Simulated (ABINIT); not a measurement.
Planning a run of ABINIT 10.8.3 on TlBr (Pm-3m). The input:

```
acell 3*1.0 Angstrom
rprim 
  3.980000000000 0.000000000000 0.000000000000
  0.000000000000 3.980000000000 0.000000000000
  0.000000000000 0.000000000000 3.980000000000
ntypat 2
znucl 81 35
natom 2
typat 1 2
xred 
  0.000000000000 0.000000000000 0.000000000000
  0.500000000000 0.500000000000 0.500000000000
pp_dirpath "pseudos"
pseudos "Tl.upf, Br.upf"
ecut 34
nspinor 2
iscf -2
irdden 1
kptopt 0
nkpt 26
kpt 
  0.00000000 0.00000000 0.00000000
  0.00000000 0.12500000 0.00000000
  0.00000000 0.25000000 0.00000000
  0.00000000 0.37500000 0.00000000
  0.00000000 0.50000000 0.00000000
  0.12500000 0.50000000 0.00000000
  0.25000000 0.50000000 0.00000000
  0.37500000 0.50000000 0.00000000
  0.50000000 0.50000000 0.00000000
  0.37500000 0.37500000 0.00000000
  0.25000000 0.25000000 0.00000000
  0.12500000 0.12500000 0.00000000
  0.00000000 0.00000000 0.00000000
  0.12500000 0.12500000 0.12500000
  0.25000000 0.25000000 0.25000000
  0.37500000 0.37500000 0.37500000
  0.50000000 0.50000000 0.50000000
  0.37500000 0.50000000 0.37500000
  0.25000000 0.50000000 0.25000000
  0.12500000 0.50000000 0.12500000
  0.00000000 0.50000000 0.00000000
  0.50000000 0.50000000 0.50000000
  0.50000000 0.50000000 0.37500000
  0.50000000 0.50000000 0.25000000
  0.50000000 0.50000000 0.12500000
  0.50000000 0.50000000 0.00000000
istwfk *1
nband 54
nbdbuf 6
tolwfr 1e-08
nstep 40
prtwf 0
prtvol 0
indata_prefix "in"
outdata_prefix "out"
tmpdata_prefix "tmp"
```

```sh
OMP_NUM_THREADS=1 mpirun -n 8 abinit run.abi > log
```

Q: How long will it take on 8 MPI ranks of Arm Neoverse N1, shared host, and how much memory?

It took 67 s; on shared hardware allow 34 s to 2.2 min. Peak host memory was 0.69 GiB.

[Paths, hosts, dates, memory and timing lines, banners, echoed tables and standing remarks are left out of the program output.]

[Logs are printed without paths, hosts, clocks, repeated set-up lines and the standing remarks that a program may print on its own settings, such as how far it seeks lower states.]

[Runs of the session that timed out or met a known fault of the program may be left out.]

[Hosts, paths, dates, database ids (printed as entryN), source tags and the programs' standing remarks are cut or masked in the printed files.]

[G0W0 gaps are taken among the corrected bands and points alone; a level outside them can change the order at an edge.]

[Where the unnamed code stands beside ABINIT at settings called matched, ABINIT's density can come from a denser mesh and the files from another edition; pairs whose starting gaps differed by over 0.03 eV were left out, so agreement reads better than it is.]
